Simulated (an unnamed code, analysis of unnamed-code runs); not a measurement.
# Charge state −1 of V_Li (site 2) in Li9S3N (Pm-3m), part 2 of 2

How does the lattice of Li9S3N (Pm-3m) respond to V_Li (site 2) at charge −1, and which states lie at the filling edge? The model is a cell of 104 host atoms with 1 Li taken out.

unnamed code; plane-wave PAW DFT, PBEsol; relaxation and single points of a defect supercell at fixed charge in a uniform background.

So far: The structure; Relaxation, PBEsol.

## Step 3: Levels and charges at this geometry

Level of this step: plane-wave PAW DFT, PBEsol; single point of a charged defect supercell on the structure relaxed with PBEsol (unnamed code).

This run also reports how far each state near the gap is spread.

The input, qm1.point/input.yaml:

```yaml
crystal:
  checkpoint: "../qm1.relax_smeared.run"
  host: checkpoint
total_charge: -1
basis:
  ecutwfc: 420
  xc_grid: 2
hamiltonian:
  xc: pbesol
kpoints:
  mp_grid: { grid: [1, 1, 1] }
scf:
  occupations: { method: fermi_dirac, width: 0.01 }
  max_iter: 100
output:
  forces: true
  eigenvalues: true
  charged_corrections:
    epsilon: 4.54
    static_epsilon: 11.18
    defect_position: [0.75, 0.75, 0.75]
  eigenstates: { localisation: true }
  populations: true
  band_densities: [{ bands: [v1, v1] }, { bands: [c1, c1] }]
  write_density: true
  write_potential: true
  volumetric_format: npy
checkpoint:
  read: "../qm1.relax_smeared.run"
  write: "../qm1.point.run"
  compress: false
  write_wavefunctions: false
  write_every: 100000
```

Command:

```console
dft run input.yaml --threads 4 --pin off --max-ram 7536MiB --backend cpu --events-out ev --progress --plain --runs-dir out
```

Numbers of over 12 decimals in the logs are rounded to 6 here.

What it wrote:

```text
[...]
crystal.checkpoint: the structure is that of <dir>, a `relax` run, at its step 5: its result, under pbesol at a charge of -1 e; 103 atoms read, 0 with a starting moment; crystal.structure_sha256 for this input is
[...]
Crystal: 103 atoms, lattice volume = 1298.402 Å³
Basis set: ecut = 420 eV, 25413 PW (Γ), exchange–correlation on 150×150×150 points (8 copies of the dense FFT grid, shifted against one another)
Bands: 302, of which v1, the nominal top of the filled ones, is band 199 counted from 1 (198 counted from 0)
Symmetry: 1 space group operations
[...]
k-points: 1
[...]
SCF iter   1: F=—  HF=-38783.074618 eV  |F-HF|=—  |Δ(HF+E_count)|=         —  Δρ=1.75e-8  dr2=2.32e-12  ethr=1.00e-12  ⟨swp⟩=3.0  Hψ=699  notcnv=0
[...]
SCF iter   6: F=-38783.074618 eV  HF=-38783.074618 eV  |F-HF|=7.28e-12  |Δ(HF+E_count)|=  7.28e-12  Δρ=1.31e-11  dr2=4.10e-18  ethr=1.00e-12  ⟨swp⟩=1.0  Hψ=512  notcnv=0
SCF 1 converged in 6 iterations: F = -38783.074618 eV  dr2 = 4.10e-18
[...]
SCF converged after 6 iterations
Free energy (F): -38783.074618 eV
[...]
Internal energy: -38783.074618 eV  (E = F + TS)
E sigma→0 (E₀):  -38783.074618 eV
Fermi energy:    4.809923 eV
[...]
--- Forces (eV/Å), atoms counted from 1 ---
  atom   1  Li     0.00019269    -0.00049247     0.00044591
  atom   2  Li     0.00017013    -0.00026822    -0.00056792
  [... 47 atoms left out ...]
  atom  50  S      0.00048945    -0.00035588    -0.00019203
  [... 26 atoms left out ...]
  atom  77  S     -0.00053388     0.00026396     0.00009151
  [... 14 atoms left out ...]
  atom  92  Li    -0.00013241    -0.00038696     0.00015370
  atom  93  Li    -0.00060875    -0.00104792    -0.00042106
  atom  94  Li     0.00008587     0.00008176    -0.00009752
  atom  95  Li    -0.00009054    -0.00002450     0.00010752
  atom  96  Li    -0.00009004    -0.00048561    -0.00021893
  atom  97  Li     0.00027312     0.00038900    -0.00022254
  atom  98  Li    -0.00060197     0.00026652     0.00027570
  atom  99  Li    -0.00040694    -0.00017859     0.00009989
  [... 4 atoms left out ...]
  max |Σ_I F_I| component: 4.92e-6 eV/Å
--- Charged-cell corrections in eV (Makov–Payne, q = -1.000 e, ε = 4.540 of the electrons, 11.180 with the ions) ---
[...]
E_corr1          = +0.412447  (monopole, q²α_M/2εL)
  F Makov-Payne    = n/a  (the rows are of the electrons' constant alone; dft place-levels tells what screens the charge)
[...]
--- Band table (eV) ---
[...]
--- Löwdin populations: 103 sites ---
  site symbol       q [e]
     0     Li      2.3606
     1     Li      2.3606
  [... 47 atoms left out ...]
    49      S      7.1152
  [... 26 atoms left out ...]
    76      S      7.1152
  [... 14 atoms left out ...]
    91     Li      2.3565
    92     Li      2.3565
    93     Li      2.3565
    94     Li      2.3565
    95     Li      2.3565
    96     Li      2.3565
    97     Li      2.3565
    98     Li      2.3565
  [... 4 atoms left out ...]
  spilling = 0.015896 (of n_electrons = 398.000000)
--- Band densities, each state counted as filled ---
  window                                       electrons  max residual (eV)  cut levels
  bands: [v1, v1]                               2.000000            2.0e-10           1
  bands: [c1, c1]                               2.000000             1.3e-9           1
```

Run time: 11 s. Hardware: 4 threads of Arm Neoverse V2, shared host; peak memory 1.5 GiB.

The column dr2 measures how far the density is from self-consistency, as an energy; F and HF (Harris–Foulkes) agree once it is small.

States next to the filling edge at the first k-point, on the run's own zero (eigenstates.tsv). The participation number counts the atoms that a state is spread over, of 103; bands count from 0.

```
spin  band  energy (eV)  occupation  participation  largest share on  share
both   193        3.520        2.00           19.9               N39   0.08
both   194        3.520        2.00           20.0               N52   0.08
both   195        3.520        2.00           20.0               N13   0.08
both   196        3.638        2.00           25.8               N52   0.07
both   197        3.638        2.00           25.8              N103   0.07
both   198        3.638        2.00           25.8               N39   0.07
both   199        5.978        0.00           87.7               Li3   0.01
both   200        5.978        0.00           87.7               Li1   0.01
both   201        6.604        0.00           70.4               Li7   0.03
both   202        7.282        0.00           93.5               Li7   0.02
both   203        7.544        0.00           89.4              Li46   0.02
```

Under PBEsol at the zone centre alone, the highest filled state is spread over 26 of 103 atoms, and the lowest empty one, 2.34 eV above it, is spread over 88 of 103 atoms.

Löwdin populations of the atoms near the centre, and their excess over far atoms of the same element, which can also hold differences between inequivalent host sites (the log counts sites from 0):

```
atom  distance from the centre (Å)  electrons  excess
Li97                          2.54      2.356  -0.007
Li94                          2.55      2.356  -0.007
Li98                          2.55      2.357  -0.007
Li95                          2.55      2.357  -0.007
Li96                          2.55      2.357  -0.007
Li92                          2.55      2.357  -0.007
Li93                          2.55      2.357  -0.007
Li99                          2.55      2.357  -0.007
```

Smooth density of the highest filled band in the ac plane at fractional y = 0.750, through the centre, with atoms of Li and S within 0.45 Å of it.

Ten steps, logarithmic in the rise over the least value, from '0' (0.00 × 1e-3 Å⁻³) to '9' (3.96 × 1e-3 Å⁻³), each cell a mean:
```
0013689999864100002579999975200
2112478998752111101357888753101
5432146776421345431124565430134
8765213443124678764201222102467
9997532112357999986420000014689
6998642112468996997530000025799
8998642112458998997520000025799
9986422222246899976310111013678
6653124554213566653112344211356
3321357887531233321145777641123
1113589999853111001468999864100
0024689879864200002579979975310
0014689999864100012579989975310
2112578998752112112468999864211
5431246776421345542146777641245
8764113443214678875213454312567
9986422222246899997521232125799
6998532112357997898642111246899
8997532112357998998632121236899
9976312332135799986422343214689
6653034554312566653124666421356
3321367887631233321357898753123
1113589999863111112579999975211
0024689779864200013579959985310
```
Columns run along a (10.9 Å), rows up along c (10.9 Å). Atoms in or near the plane, at fractional coordinates: Li at (0.25, 0.25), S at (0.25, 0.00), S at (0.00, 0.25), Li at (0.25, 0.75), S at (0.25, 0.50), S at (0.01, 0.75), Li at (0.75, 0.25), S at (0.75, 0.01), S at (0.50, 0.25), S at (0.75, 0.49), S at (0.49, 0.75).

Smooth density of the lowest empty band in the ac plane at fractional y = 0.750, through the centre, with atoms of Li and S within 0.45 Å of it.

Ten steps, logarithmic in the rise over the least value, from '0' (0.00 × 1e-3 Å⁻³) to '9' (5.62 × 1e-3 Å⁻³), each cell a mean:
```
9998777887778999999877888778999
9998756776578999998765777567899
8887533443357888887642343246788
7765320000235677765420000024567
7753100000013577774200000002467
7774100000014777886300000003688
7764100000013677885200000002588
7754210000123577764210000012467
8776421221246778776531121135677
9987644554467899988753555357889
9998767887678999998866888667899
9999877777788999999877888778999
9998877887778999999877777778999
9998756776578999998765676567899
8887533443357888887653333346788
7765320010235677765431000124567
7763100000013677764200000002467
7875200000024787886310000003688
7874100000014787775300000002578
7754210000023577764310000012467
8776421221246778876541111135678
9987644664467899988754455457889
9998767887678999999876777678999
9999877777788999999877767778999
```
Columns run along a (10.9 Å), rows up along c (10.9 Å). Atoms in or near the plane, at fractional coordinates: Li at (0.25, 0.25), S at (0.25, 0.00), S at (0.00, 0.25), Li at (0.25, 0.75), S at (0.25, 0.50), S at (0.01, 0.75), Li at (0.75, 0.25), S at (0.75, 0.01), S at (0.50, 0.25), S at (0.75, 0.49), S at (0.49, 0.75).

Electrostatic potential energy in the ac plane at fractional y = 0.750, through the centre, with atoms of Li and S within 0.45 Å of it. With pseudopotentials it is smooth inside the atoms' cores, unlike the true potential.

Ten even steps from '_' (-32 eV) to '@' (8 eV), each cell a mean:
```
@@@@@@@@@@##..____..##@@@@@@@@@@@@@@@@@@%%++______==%%@@@@@@@@
@@@@@@@@@@@@##====##@@@@@@@@@@@@@@@@@@@@@@%%##++**%%@@@@@@@@@@
@@@@@@@@@@@@@@@@@@@@@@@@@@@@@@@@@@@@@@@@@@@@@@@@@@@@@@@@@@@@@@
%%%%@@@@@@@@@@%%%%@@@@@@@@@@%%%%%%@@@@@@@@@@@@@@@@@@@@@@@@@@%%
..::**@@@@@@##++++##%%@@@@**::..::**@@@@@@@@@@@@@@@@@@@@@@**::
..__::%%@@%%==____==%%@@%%--__..__::%%@@@@@@@@@@@@@@@@@@%%--__
____--%%@@%%++::::++%%@@%%==______==%%@@@@@@@@@@@@@@@@@@%%==__
==++%%@@@@@@%%####%%@@@@@@%%++==++%%@@@@@@@@@@@@@@@@@@@@@@%%++
@@@@@@@@@@@@@@@@@@@@@@@@@@@@@@@@@@@@@@@@@@@@@@@@@@@@@@@@@@@@@@
@@@@@@@@@@@@@@%%%%@@@@@@@@@@@@@@@@@@@@@@@@@@@@%%@@@@@@@@@@@@@@
@@@@@@@@@@%%==....==%%@@@@@@@@@@@@@@@@@@@@##--::--##@@@@@@@@@@
@@@@@@@@@@**____..__**@@@@@@@@@@@@@@@@@@%%--__..__--%%@@@@@@@@
@@@@@@@@@@##..____..**@@@@@@@@@@@@@@@@@@%%--__..__--%%@@@@@@@@
@@@@@@@@@@%%**====**%%@@@@@@@@@@@@@@@@@@@@##==::==##@@@@@@@@@@
@@@@@@@@@@@@@@@@@@@@@@@@@@@@@@@@@@@@@@@@@@@@@@%%@@@@@@@@@@@@@@
%%%%@@@@@@@@@@%%%%@@@@@@@@@@%%%%%%@@@@@@@@@@@@%%@@@@@@@@@@@@%%
..--##@@@@%%##++++##%%@@@@##--....++%%@@@@%%**++**%%@@@@%%**::
..__==%%@@%%==____==%%@@%%==__..__..##@@@@##::__::**@@@@##::__
____++%%@@%%++::::++%%@@@@++______::%%@@@@##--..--##@@@@%%--__
==**%%@@@@@@%%####%%@@@@@@%%**==++##@@@@@@%%%%##%%%%@@@@@@##++
@@@@@@@@@@@@@@@@@@@@@@@@@@@@@@@@@@@@@@@@@@@@@@@@@@@@@@@@@@@@@@
@@@@@@@@@@@@%%####%%@@@@@@@@@@@@@@@@@@@@@@@@##**##%%@@@@@@@@@@
@@@@@@@@@@%%==....==%%@@@@@@@@@@@@@@@@@@@@**..__..++@@@@@@@@@@
@@@@@@@@@@**__....__**@@@@@@@@@@@@@@@@@@%%--__::__::%%@@@@@@@@
```
Columns run along a (10.9 Å; values clipped at the 3rd and 97th percentile), rows up along c (10.9 Å). Atoms in or near the plane, at fractional coordinates: Li at (0.25, 0.25), S at (0.25, 0.00), S at (0.00, 0.25), Li at (0.25, 0.75), S at (0.25, 0.50), S at (0.01, 0.75), Li at (0.75, 0.25), S at (0.75, 0.01), S at (0.50, 0.25), S at (0.75, 0.49), S at (0.49, 0.75).

From the caveats of place-levels on the PBEsol run of this state at the zone centre alone, each cut to its opening words:

- charge −1: it parts from the run at its places by a charge that spreads by about 5.3 Å along one vector (1.9 Å or more is wide), by its potential at epsilon 4.54, taken [...]
- charge −1: its only k-point is the zone centre, where a defect's energies can be off by tenths of an eV or more

## Step 4: What came out

```yaml
charge: −1
total_moment: none, the run has no spin polarisation
energy_gained_in_the_first_finished_relaxation_of_this_state_as_set_up: 0.94 eV, from the randomly displaced start
largest_displacement_from_the_ideal_sites: 0.13 Å
atoms_nearest_to_the_centre: Li 2.54, Li 2.55, Li 2.55, Li 2.55, Li 2.55, Li 2.55, Li 2.55, Li 2.55 Å
highest_filled_state_at_the_first_k_point: spread over 26 of 103 atoms
lowest_empty_state_at_the_first_k_point: 2.34 eV above it, spread over 88 of 103 atoms
```

What this shows: At charge −1 the cell relaxes by 0.94 eV from its start (a figure that depends in part on that start) in its first finished relaxation; after the last one (PBEsol) atoms stand up to 0.13 Å from the ideal sites; at the first k-point the highest filled state is spread over 26 of 103 atoms and the lowest empty one lies 2.34 eV above it. place-levels (PBEsol) holds charge −1 at 0 μB, and puts (0/−1) at 0.16 eV above the valence top, with a gap of 2.37 eV. The energy fell by 0.942 eV from the randomly displaced start; against the sites as typed, Li93 ends farthest off, by 0.13 Å, once the mean shift is taken out. Against a neutral run at the same places, place-levels reads the difference in charge as wide (5.27 Å where it is widest against the cell, wide from 1.89 Å); the carrier so read can be that of either run. Limits: sampling at the zone centre alone can move energies of charged and open-shell states by tenths of an eV or more in cells of this size; PBEsol makes the gap too small and tends to spread out bound carriers.

[Logs are printed without paths, hosts, clocks, repeated set-up lines and the standing remarks that a program may print on its own settings, such as how far it seeks lower states.]

[Hosts, paths, dates, database ids (printed as entryN), source tags and the programs' standing remarks are cut or masked in the printed files.]

[A defect's name tells the site on which it was built; relaxed atoms can leave that site.]

[For some hosts the program warned that the k-mesh of the response run may be too coarse for force constants and the static dielectric constant; such warnings are not shown here.]
